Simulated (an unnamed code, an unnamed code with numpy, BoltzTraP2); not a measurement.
**Strain and the band edges of CuI (Marshite)**

Aim: how do the band edges of CuI (Marshite) move and split under small strains? The cell was relaxed beforehand at this level; its volume lies 9.6 % under that of the starting entry.

Calculated with the unnamed code; DFT LDA, scalar-relativistic, plane waves, PAW.

The database entry behind the starting cell differs from later determinations by our own check (about 0.15 % long (mineral sample)), so it need not match the best structure at ambient conditions.

### 1. The starting structure

Symmetry: F-43m, No. 216, cubic system. The conventional cell has a = 5.862 Å, b = 5.862 Å, c = 5.862 Å, α = 90.00°, β = 90.00°, γ = 90.00°. Nearest to Cu lie 4 I at 2.54 Å. Nearest to I lie 4 Cu at 2.54 Å. Farther neighbours and most contacts between anions are not listed.

### 2. Tight relaxation

The runs that follow take small differences, which need a base closer to rest than an ordinary relaxation gives.

The input, input.yaml:

```yaml
crystal:
  lattice:
    - [0.0, 2.9310411512, 2.9310411512]
    - [2.9310411512, 0.0, 2.9310411512]
    - [2.9310411512, 2.9310411512, 0.0]
  atoms:
    - { symbol: Cu, position: [0.75, 0.75, 0.75] }
    - { symbol: I, position: [0.0, 0.0, 0.0] }
kpoints:
  mp_grid: { grid: [8, 8, 8] }
hamiltonian:
  xc: lda
scf:
  occupations: { method: fixed }
output:
  forces: true
  stress: true
  eigenvalues: true
relax:
  adjacent_minimum: "off"
  f_tol: 0.001
  max_steps: 60
  cell: { stress_tol: 0.01 }
```

On the command line:

```
$ dft run input.yaml --threads 2 --pin off --max-ram 5120MiB --backend cpu --events-out ev --progress --plain --runs-dir out
```

Numbers of over 12 decimals in the logs are rounded to 6 here.

Log:

```text
Engine: dft, x86_64-unknown-linux-gnu
Pseudopotentials: kind: paw
Pseudopotential: Cu, paw, valence charge 19, recommended cutoff 420 eV (normal), Cu.paw
Pseudopotential: I, paw, valence charge 17, recommended cutoff 420 eV (normal), I.paw
Functional definition: SPW92
  exchange = slater_x
  correlation = pw_c
Crystal: 2 atoms, lattice volume = 50.361 Å³
Basis set: ecut = 420 eV, 941 PW (Γ)
[...]
--- Relaxed structure (1 steps of the walk, 1 accepted, 1 SCFs on fresh bases) ---
  F+E_penalty+E_count = -13911.79933701 eV   max|allowed force component| = 5.551e-17 eV/Å   (the final SCF, on the basis selected at the relaxed cell)
  cell:  # Å, volume = 50.3612 Å³
    - [0.0, 2.9310411512, 2.9310411512]
    - [2.9310411512, 0.0, 2.9310411512]
    - [2.9310411512, 2.9310411512, 0.0]
  atoms:
    - { symbol: Cu, position: [0.75, 0.75, 0.75] }
    - { symbol: I, position: [0.0, 0.0, 0.0] }
[key lines of the parts left out:]
SCF converged after 6 iterations
Free energy (F): -13911.799337 eV
Fermi energy:    9.328583 eV
P = ⅓ Tr σ = -0.0036 GPa (-0.036 kbar)
```

It took 1.2 s on 2 threads of AMD EPYC 9R45, shared host; peak memory 0.41 GiB.

Little changed from the start: no atom moved by 0.005 Å and no cell edge by 0.1 %.

Numbers from this step:

```
free energy                         : -13911.7993 eV
pressure                            : -0.003640 GPa
energy per atom                     : -6955.8997 eV
volume per atom                     : 25.18 Å³
VBM k                               : 0, 0, 0
CBM k                               : 0, 0, 0
gap on the ground-state mesh        : 1.220 eV
direct gap on the ground-state mesh : 1.220 eV
```

### 3. Curvature at the band edges

The curvature is taken from levels at small steps around each extremum, in 13 directions and at two step lengths.

input.yaml, the sections that differ from step 2:

```yaml
scf:
  occupations: { method: gaussian, width: 0.01 }
  n_extra_bands: 8
output:
  eigenvalues: true
  eigenstates:
    kpoints:
      - [0.0, 0.0, 0.0]
      - [0.0, 0.003731918, 0.003731918]
      - [0.003731918, 0.0, 0.003731918]
      - [0.003731918, 0.003731918, 0.0]
      - [0.002638864, 0.002638864, 0.005277728]
      - [-0.002638864, 0.002638864, 0.0]
      - [0.002638864, 0.005277728, 0.002638864]
      - [-0.002638864, 0.0, 0.002638864]
      [... 151 more points cut here ...]
checkpoint:
  read: start.run
  write: ck
  compress: false
  write_wavefunctions: false
  write_every: 100000
# crystal, kpoints, hamiltonian: as in step 2
# relax: removed
```

Log:

```text
[...]
Crystal: 2 atoms, lattice volume = 50.361 Å³
Basis set: ecut = 420 eV, 941 PW (Γ)
Bands: 26, of which v1, the nominal top of the filled ones, is band 18 counted from 1 (17 counted from 0)
Symmetry: 24 space group operations
[...]
k-points: 29 of 512 (time reversal used)
[...]
--- Band table (eV; the first three rows and the last of 29) ---
  k-point 0: bands = [... 14 lower, 6.9615, 9.3286, 9.3286, 9.3286, 10.5490, 14.0876, 14.0876, 14.0876, ... 4 higher]
  k-point 1: bands = [... 14 lower, 6.9535, 8.5417, 9.1782, 9.1782, 11.2981, 14.0362, 14.3396, 14.3396, ... 4 higher]
  k-point 2: bands = [... 14 lower, 6.9488, 7.6946, 8.8538, 8.8538, 11.6368, 14.7132, 14.7132, 14.9418, ... 4 higher]
  k-point 28: bands = [... 14 lower, 6.8900, 7.0596, 7.2725, 7.6837, 13.9092, 14.1591, 15.3792, 15.5848, ... 4 higher]
[key lines of the parts left out:]
SCF converged after 3 iterations
Free energy (F): -13911.799337 eV
Fermi energy:    9.938853 eV
```

Wall time 2.4 s (2 threads); peak memory 0.43 GiB; 4.6 s of CPU time.

This step gave:

| Property | Result |
| --- | --- |
| gap | 1.220 eV |
| least direct gap at the extrema | 1.220 eV |

Principal masses from central differences at 0.008 and 0.03 1/Å; none where several bands meet, where no mass tensor could be fitted or where the gap at the point is too small for a parabola. Band extrema:

```csv
band,point,k1,k2,k3,valleys in the zone,degeneracy,E - E_VBM (eV),direct gap there (eV),m1 (m_e),m2 (m_e),m3 (m_e),DOS mass of one valley (m_e),conductivity mass (m_e),non-parabolicity (1/eV)
conduction,Γ,0,0,0,1,1,1.22,1.22,0.137,0.137,0.137,0.137,0.137,-
conduction,L,0,0,-0.5,4,1,2.115,3.01,0.204,0.204,2.75,0.485,0.294,-
valence,Γ,0,0,0,1,3,0,1.22,-,-,-,-,-,-
```

The refined gap is 1.220 eV, within a few meV of the value on the ground-state mesh. The valence top is threefold here, which spin–orbit coupling would split.

### 4. Strained cell: uniform, +0.5 %

Uniform scaling of the cell gives the volume potentials and the stiffness against it.

The cell differs from the one that the last finished run ended in (a 4.145 → 4.166 Å, b 4.145 → 4.166 Å, c 4.145 → 4.166 Å).

The input, input.yaml:

```yaml
crystal:
  lattice:
    - [0.0, 2.945696357, 2.945696357]
    - [2.945696357, 0.0, 2.945696357]
    - [2.945696357, 2.945696357, 0.0]
  atoms:
    - { symbol: Cu, position: [0.75, 0.75, 0.75] }
    - { symbol: I, position: [0.0, 0.0, 0.0] }
kpoints:
  mp_grid: { grid: [6, 6, 6] }
hamiltonian:
  xc: lda
scf:
  occupations: { method: gaussian, width: 0.01 }
  n_extra_bands: 8
output:
  forces: true
  stress: true
  eigenvalues: true
  eigenstates: { kpoints: [[0.0, 0.0, 0.0], [0.0, 0.0, 0.0]] }
  write_potential: true
  volumetric_format: npy
```

Log:

```text
[...]
Crystal: 2 atoms, lattice volume = 51.120 Å³
Basis set: ecut = 420 eV, 965 PW (Γ)
Bands: 26, of which v1, the nominal top of the filled ones, is band 18 counted from 1 (17 counted from 0)
Symmetry: 24 space group operations
[...]
k-points: 16 of 216 (time reversal used)
[...]
k-point 0: bands = [... 14 lower, 6.7950, 9.0892, 9.0892, 9.0892, 10.2635, 13.8654, 13.8654, 13.8654, ... 4 higher]
  k-point 1: bands = [... 14 lower, 6.7838, 8.0135, 8.8476, 8.8476, 11.2335, 13.9382, 14.2564, 14.2564, ... 4 higher]
  k-point 2: bands = [... 14 lower, 6.7955, 7.1517, 8.4242, 8.4242, 11.3037, 14.5246, 14.5246, 15.6737, ... 4 higher]
  k-point 15: bands = [... 14 lower, 6.7439, 6.8899, 7.1233, 7.4553, 12.7942, 13.0689, 16.3022, 16.3617, ... 4 higher]
[key lines of the parts left out:]
SCF converged after 6 iterations
Free energy (F): -13911.793973 eV
Fermi energy:    9.676406 eV
P = ⅓ Tr σ = -0.7928 GPa (-7.928 kbar)
```

The job ended after 0.57 s (2 threads; peak memory 0.38 GiB; 0.98 s of CPU time).

From the run's Fermi level; bands 1 to 18 are filled. Levels at the listed points:

```csv
k1,k2,k3,band 16 (eV),band 17 (eV),band 18 (eV),band 19 (eV),band 20 (eV),band 21 (eV)
0,0,0,-0.5872,-0.5872,-0.5872,0.5871,4.189,4.189
0,0,0,-0.5872,-0.5872,-0.5872,0.5871,4.189,4.189
```

The pressure is -0.79 GPa.

The run ends at a pressure of -0.79 GPa.

### 5. Strained cell: uniform, -0.5 %

The opposite sign, so that central differences cancel the even orders.

The cell differs from the one that the last finished run ended in (a 4.166 → 4.124 Å, b 4.166 → 4.124 Å, c 4.166 → 4.124 Å).

input.yaml, the sections that differ from step 4:

```yaml
crystal:
  lattice:
    - [0.0, 2.9163859454, 2.9163859454]
    - [2.9163859454, 0.0, 2.9163859454]
    - [2.9163859454, 2.9163859454, 0.0]
  atoms:
    - { symbol: Cu, position: [0.75, 0.75, 0.75] }
    - { symbol: I, position: [0.0, 0.0, 0.0] }
# kpoints, hamiltonian, scf, output: as in step 4
```

Log:

```text
[...]
Crystal: 2 atoms, lattice volume = 49.610 Å³
Basis set: ecut = 420 eV, 941 PW (Γ)
Bands: 26, of which v1, the nominal top of the filled ones, is band 18 counted from 1 (17 counted from 0)
Symmetry: 24 space group operations
[...]
k-points: 16 of 216 (time reversal used)
[...]
k-point 0: bands = [... 14 lower, 7.1333, 9.5771, 9.5771, 9.5771, 10.8428, 14.3154, 14.3154, 14.3154, ... 4 higher]
  k-point 1: bands = [... 14 lower, 7.1212, 8.4392, 9.3181, 9.3181, 11.8017, 14.4440, 14.7228, 14.7228, ... 4 higher]
  k-point 2: bands = [... 14 lower, 7.1333, 7.5127, 8.8679, 8.8679, 11.8238, 14.9939, 14.9939, 16.2617, ... 4 higher]
  k-point 15: bands = [... 14 lower, 7.0806, 7.2334, 7.4817, 7.8294, 13.2544, 13.5881, 16.8526, 16.9223, ... 4 higher]
[key lines of the parts left out:]
SCF converged after 6 iterations
Free energy (F): -13911.793702 eV
Fermi energy:    10.209951 eV
P = ⅓ Tr σ = 0.9128 GPa (9.128 kbar)
```

It took 0.55 s on 2 threads; peak memory 0.38 GiB; 0.94 s of CPU time.

From the run's Fermi level; bands 1 to 18 are filled. Levels at the listed points:

```csv
k1,k2,k3,band 16 (eV),band 17 (eV),band 18 (eV),band 19 (eV),band 20 (eV),band 21 (eV)
0,0,0,-0.6329,-0.6329,-0.6329,0.6328,4.105,4.105
0,0,0,-0.6329,-0.6329,-0.6329,0.6328,4.105,4.105
```

The pressure is 0.91 GPa.

The run ends at a pressure of 0.91 GPa.

### 6. Strained cell: along z, +0.5 %

A stretch along z lowers the symmetry: it can split degenerate edges and shift valleys on the z axis against those on x and y.

The cell differs from the one that the last finished run ended in (a 4.124 → 4.155 Å, b 4.124 → 4.155 Å, c 4.124 → 4.145 Å).

input.yaml, the sections that differ from step 5:

```yaml
crystal:
  lattice:
    - [0.0, 2.9310411512, 2.945696357]
    - [2.9310411512, 0.0, 2.945696357]
    - [2.9310411512, 2.9310411512, 0.0]
  atoms:
    - { symbol: Cu, position: [0.75, 0.75, 0.75] }
    - { symbol: I, position: [0.0, 0.0, 0.0] }
# kpoints, hamiltonian, scf, output: as in step 5
```

Log:

```text
[...]
Crystal: 2 atoms, lattice volume = 50.613 Å³
Basis set: ecut = 420 eV, 965 PW (Γ)
Bands: 26, of which v1, the nominal top of the filled ones, is band 18 counted from 1 (17 counted from 0)
Symmetry: 8 space group operations
[...]
k-points: 30 of 216 (time reversal used)
[...]
k-point 0: bands = [... 14 lower, 6.9094, 9.2426, 9.2530, 9.2530, 10.4537, 14.0082, 14.0164, 14.0164, ... 4 higher]
  k-point 1: bands = [... 14 lower, 6.8973, 8.1535, 8.9980, 9.0066, 11.4206, 14.1037, 14.4048, 14.4158, ... 4 higher]
  k-point 2: bands = [... 14 lower, 6.9077, 7.2707, 8.5647, 8.5757, 11.4748, 14.6623, 14.6959, 15.8681, ... 4 higher]
  k-point 29: bands = [... 14 lower, 6.9789, 7.0067, 7.3476, 7.3476, 11.6800, 12.0448, 18.9167, 19.4426, ... 4 higher]
[key lines of the parts left out:]
SCF converged after 6 iterations
Free energy (F): -13911.795578 eV
Fermi energy:    9.853408 eV
P = ⅓ Tr σ = -0.2544 GPa (-2.544 kbar)
```

It took 0.87 s on 2 threads; peak memory 0.41 GiB.

From the run's Fermi level; bands 1 to 18 are filled. Levels at the listed points:

```csv
k1,k2,k3,band 16 (eV),band 17 (eV),band 18 (eV),band 19 (eV),band 20 (eV),band 21 (eV)
0,0,0,-0.6108,-0.6004,-0.6004,0.6003,4.155,4.163
0,0,0,-0.6108,-0.6004,-0.6004,0.6003,4.155,4.163
```

At this level the gap is 1.20 eV on the k-mesh of the self-consistent run, which can miss the band edges.

### 7. Strained cell: along z, -0.5 %

The opposite sign, so that central differences cancel the even orders.

The cell differs from the one that the last finished run ended in (a 4.155 → 4.135 Å, b 4.155 → 4.135 Å, γ 59.8 → 60.2°).

input.yaml: that of step 6 with these lines changed.

```diff
@@ -2,4 +2,4 @@
   lattice:
-    - [0.0, 2.9310411512, 2.945696357]
-    - [2.9310411512, 0.0, 2.945696357]
+    - [0.0, 2.9310411512, 2.9163859454]
+    - [2.9310411512, 0.0, 2.9163859454]
     - [2.9310411512, 2.9310411512, 0.0]
```

Log:

```text
[...]
Crystal: 2 atoms, lattice volume = 50.109 Å³
Basis set: ecut = 420 eV, 941 PW (Γ)
Bands: 26, of which v1, the nominal top of the filled ones, is band 18 counted from 1 (17 counted from 0)
Symmetry: 8 space group operations
[...]
k-points: 30 of 216 (time reversal used)
[...]
k-point 0: bands = [... 14 lower, 7.0222, 9.4087, 9.4087, 9.4191, 10.6468, 14.1609, 14.1609, 14.1693, ... 4 higher]
  k-point 1: bands = [... 14 lower, 7.0098, 8.2954, 9.1548, 9.1635, 11.6100, 14.2722, 14.5596, 14.5720, ... 4 higher]
  k-point 2: bands = [... 14 lower, 7.0203, 7.3911, 8.7124, 8.7237, 11.6481, 14.8186, 14.8525, 16.0641, ... 4 higher]
  k-point 29: bands = [... 14 lower, 7.1034, 7.1197, 7.4653, 7.4653, 11.7887, 12.1451, 19.2126, 19.6551, ... 4 higher]
[key lines of the parts left out:]
SCF converged after 6 iterations
Free energy (F): -13911.795509 eV
Fermi energy:    10.032941 eV
P = ⅓ Tr σ = 0.3137 GPa (3.137 kbar)
```

Elapsed: 0.86 s, on 2 threads; peak memory 0.42 GiB; 1.5 s of CPU time.

From the run's Fermi level; bands 1 to 18 are filled. Levels at the listed points:

```csv
k1,k2,k3,band 16 (eV),band 17 (eV),band 18 (eV),band 19 (eV),band 20 (eV),band 21 (eV)
0,0,0,-0.6242,-0.6242,-0.6139,0.6139,4.128,4.128
0,0,0,-0.6242,-0.6242,-0.6139,0.6139,4.128,4.128
```

The run ends at a pressure of 0.31 GPa.

### 8. Strained cell: shear along [111], +0.5 %

A shear along [111] gives the trigonal potential and C44. The ions follow it, since the sublattices can shift against each other.

The cell differs from the one that the last finished run ended in (a 4.135 → 4.166 Å, b 4.135 → 4.166 Å, c 4.145 → 4.166 Å, α 59.9 → 59.3°, β 59.9 → 59.3°, γ 60.2 → 59.3°).

input.yaml, the sections that differ from step 7:

```yaml
crystal:
  lattice:
    - [0.0293104115, 2.945696357, 2.945696357]
    - [2.945696357, 0.0293104115, 2.945696357]
    - [2.945696357, 2.945696357, 0.0293104115]
  atoms:
    - { symbol: Cu, position: [0.75, 0.75, 0.75] }
    - { symbol: I, position: [0.0, 0.0, 0.0] }
relax:
  adjacent_minimum: "off"
  f_tol: 0.002
  max_steps: 30
# kpoints, hamiltonian, scf, output: as in step 7
```

Log:

```text
[...]
k-point 31: bands = [... 14 lower, 6.9904, 7.0308, 8.4495, 8.4495, 11.5536, 14.7530, 14.7530, 16.7157, ... 4 higher]
--- Relaxed structure (4 steps of the walk, 4 accepted, 0 SCFs on fresh bases) ---
  F+E_penalty+E_count = -13911.79457185 eV   max|allowed force component| = 4.116e-4 eV/Å
  atoms:
    - { symbol: Cu, position: [0.751149, 0.751149, 0.751149] }
    - { symbol: I, position: [-0.00114887, -0.00114887, -0.00114887] }
[key lines of the parts left out:]
SCF converged after 4 iterations
Free energy (F): -13911.794572 eV
Fermi energy:    9.944394 eV
P = ⅓ Tr σ = 0.0247 GPa (0.247 kbar)
```

Run time: 2.6 s. Hardware: 2 threads; peak memory 0.43 GiB.

From the run's Fermi level; bands 1 to 18 are filled. Levels at the listed points:

```csv
k1,k2,k3,band 16 (eV),band 17 (eV),band 18 (eV),band 19 (eV),band 20 (eV),band 21 (eV)
0,0,0,-0.6357,-0.6033,-0.6033,0.6032,4.03,4.207
0,0,0,-0.6357,-0.6033,-0.6033,0.6032,4.03,4.207
```

The relaxation ends 0.5 meV an atom lower, with a largest force component of 4.1e-4 eV/Å.

### 9. Strained cell: shear along [111], -0.5 %

The opposite sign, so that central differences cancel the even orders.

The cell differs from the one that the last finished run ended in (a 4.166 → 4.124 Å, b 4.166 → 4.124 Å, c 4.166 → 4.124 Å, α 59.3 → 60.7°, β 59.3 → 60.7°, γ 59.3 → 60.7°).

input.yaml, the sections that differ from step 8:

```yaml
crystal:
  lattice:
    - [-0.0293104115, 2.9163859454, 2.9163859454]
    - [2.9163859454, -0.0293104115, 2.9163859454]
    - [2.9163859454, 2.9163859454, -0.0293104115]
  atoms:
    - { symbol: Cu, position: [0.75, 0.75, 0.75] }
    - { symbol: I, position: [0.0, 0.0, 0.0] }
# kpoints, hamiltonian, scf, output, relax: as in step 8
```

Log:

```text
[...]
Crystal: 2 atoms, lattice volume = 50.357 Å³
Basis set: ecut = 420 eV, 959 PW (Γ)
Bands: 26, of which v1, the nominal top of the filled ones, is band 18 counted from 1 (17 counted from 0)
Symmetry: 6 space group operations
[...]
k-points: 32 of 216 (time reversal used)
[...]
k-point 31: bands = [... 14 lower, 7.0016, 7.0672, 8.4215, 8.4215, 11.3388, 14.5928, 14.5928, 16.6218, ... 4 higher]
--- Relaxed structure (4 steps of the walk, 4 accepted, 0 SCFs on fresh bases) ---
  F+E_penalty+E_count = -13911.79456686 eV   max|allowed force component| = 1.283e-3 eV/Å
  atoms:
    - { symbol: Cu, position: [0.748847, 0.748847, 0.748847] }
    - { symbol: I, position: [0.00115333, 0.00115333, 0.00115333] }
[key lines of the parts left out:]
SCF converged after 3 iterations
Free energy (F): -13911.794567 eV
Fermi energy:    9.948093 eV
P = ⅓ Tr σ = 0.0252 GPa (0.252 kbar)
```

Run time: 2.4 s. Hardware: 2 threads; peak memory 0.43 GiB.

From the run's Fermi level; bands 1 to 18 are filled. Levels at the listed points:

```csv
k1,k2,k3,band 16 (eV),band 17 (eV),band 18 (eV),band 19 (eV),band 20 (eV),band 21 (eV)
0,0,0,-0.6268,-0.6268,-0.5998,0.5998,4.082,4.082
0,0,0,-0.6268,-0.6268,-0.5998,0.5998,4.082,4.082
```

The relaxation ends 0.6 meV an atom lower, with a largest force component of 0.0013 eV/Å.

### 10. Deformation potentials

Levels of different cells share no zero. Differences between bands need none; single edges are taken against the potential at the nuclei and a deep semicore band.

This step: DFT LDA, scalar-relativistic, plane waves, PAW (unnamed code with numpy post-processing).

Numbers from this step:

* bulk modulus: 56.9 GPa
* conduction volume potential: -7.799 eV, from the deepest semicore band
* valence volume potential: -4.752 eV, from the deepest semicore band
* C11: 71.1 GPa
* C12: 49.6 GPa
* C44: 27.1 GPa
* shear deformation potential b: -0.692 eV (Bir-Pikus, valence band at Γ)
* shear deformation potential d: -1.142 eV (Bir-Pikus, valence band at Γ)
* effective acoustic potentials: 7.8, 5.22 eV, electrons and holes, as the scattering model takes them: the volume part, with a shear part where a uniaxial potential or b and d were obtained; below cubic symmetry the r.m.s. over the strain directions that were run, each counted once
* volume deformation potential of the gap: -3.047 eV, dE_gap/dlnV
* pressure coefficient of the gap: 53.6 meV/GPa

Central differences at +-0.005; hydro per unit volume strain; trig: xy = yz = xz; mean over a degenerate set; potential at the nuclei: smooth potential under a Gaussian of 0.2 Å, mean over atoms; neither reference gives absolute potentials. Deformation, by row:

```csv
strain,band,point,kx (Å⁻¹),ky (Å⁻¹),kz (Å⁻¹),"dE/d(strain), from the electrostatic potential at the nuclei (eV)",the same from the deepest semicore band (eV),lowest branch less the mean (eV),highest branch less the mean (eV)
hydro,conduction,Γ,0,0,0,-7.307,-7.799,-,-
hydro,valence,Γ,0,0,0,-4.26,-4.752,0,0
zz,conduction,Γ,0,0,0,-7.313,-7.799,-,-
zz,valence,Γ,0,0,0,-4.267,-4.753,-1.384,0.692
trig,conduction,Γ,0,0,0,-0.028,-0.027,-,-
trig,valence,Γ,0,0,0,-0.002,-0.001,-3.956,1.978
```

One per cent more volume, by uniform scaling, moves the gap of 1.22 eV by -30 meV.

### 11. Summary of results

```
bulk modulus                            : 56.9 GPa
conduction volume potential             : -7.799 eV, from the deepest semicore band
valence volume potential                : -4.752 eV, from the deepest semicore band
C11                                     : 71.1 GPa
C12                                     : 49.6 GPa
C44                                     : 27.1 GPa
shear deformation potential b           : -0.692 eV (Bir-Pikus, valence band at Γ)
shear deformation potential d           : -1.142 eV (Bir-Pikus, valence band at Γ)
effective acoustic potentials           : 7.8, 5.22 eV, electrons and holes, as the scattering model takes them: the volume part, with a shear part where a uniaxial potential or b and d were obtained; below cubic symmetry the r.m.s. over the strain directions that were run, each counted once
volume deformation potential of the gap : -3.047 eV, dE_gap/dlnV
pressure coefficient of the gap         : 53.6 meV/GPa
```

What this shows: The gap changes by -3.05 eV per unit of uniform volume strain, and by 54 meV per GPa of hydrostatic pressure. Uniform shrinking of the cell opens the gap. Differences between bands need no reference. Shifts of a single edge depend on the reference, and neither one used here is absolute. Spin–orbit coupling is left out, which can shift and split bands of the heavier elements.

[Launcher and loader lines and one remark on files are left out of these logs.]

[Logs are printed without paths, hosts, clocks, repeated set-up lines and the standing remarks that a program may print on its own settings, such as how far it seeks lower states.]

[Hosts, paths, dates, database ids (printed as entryN), source tags and the programs' standing remarks are cut or masked in the printed files.]
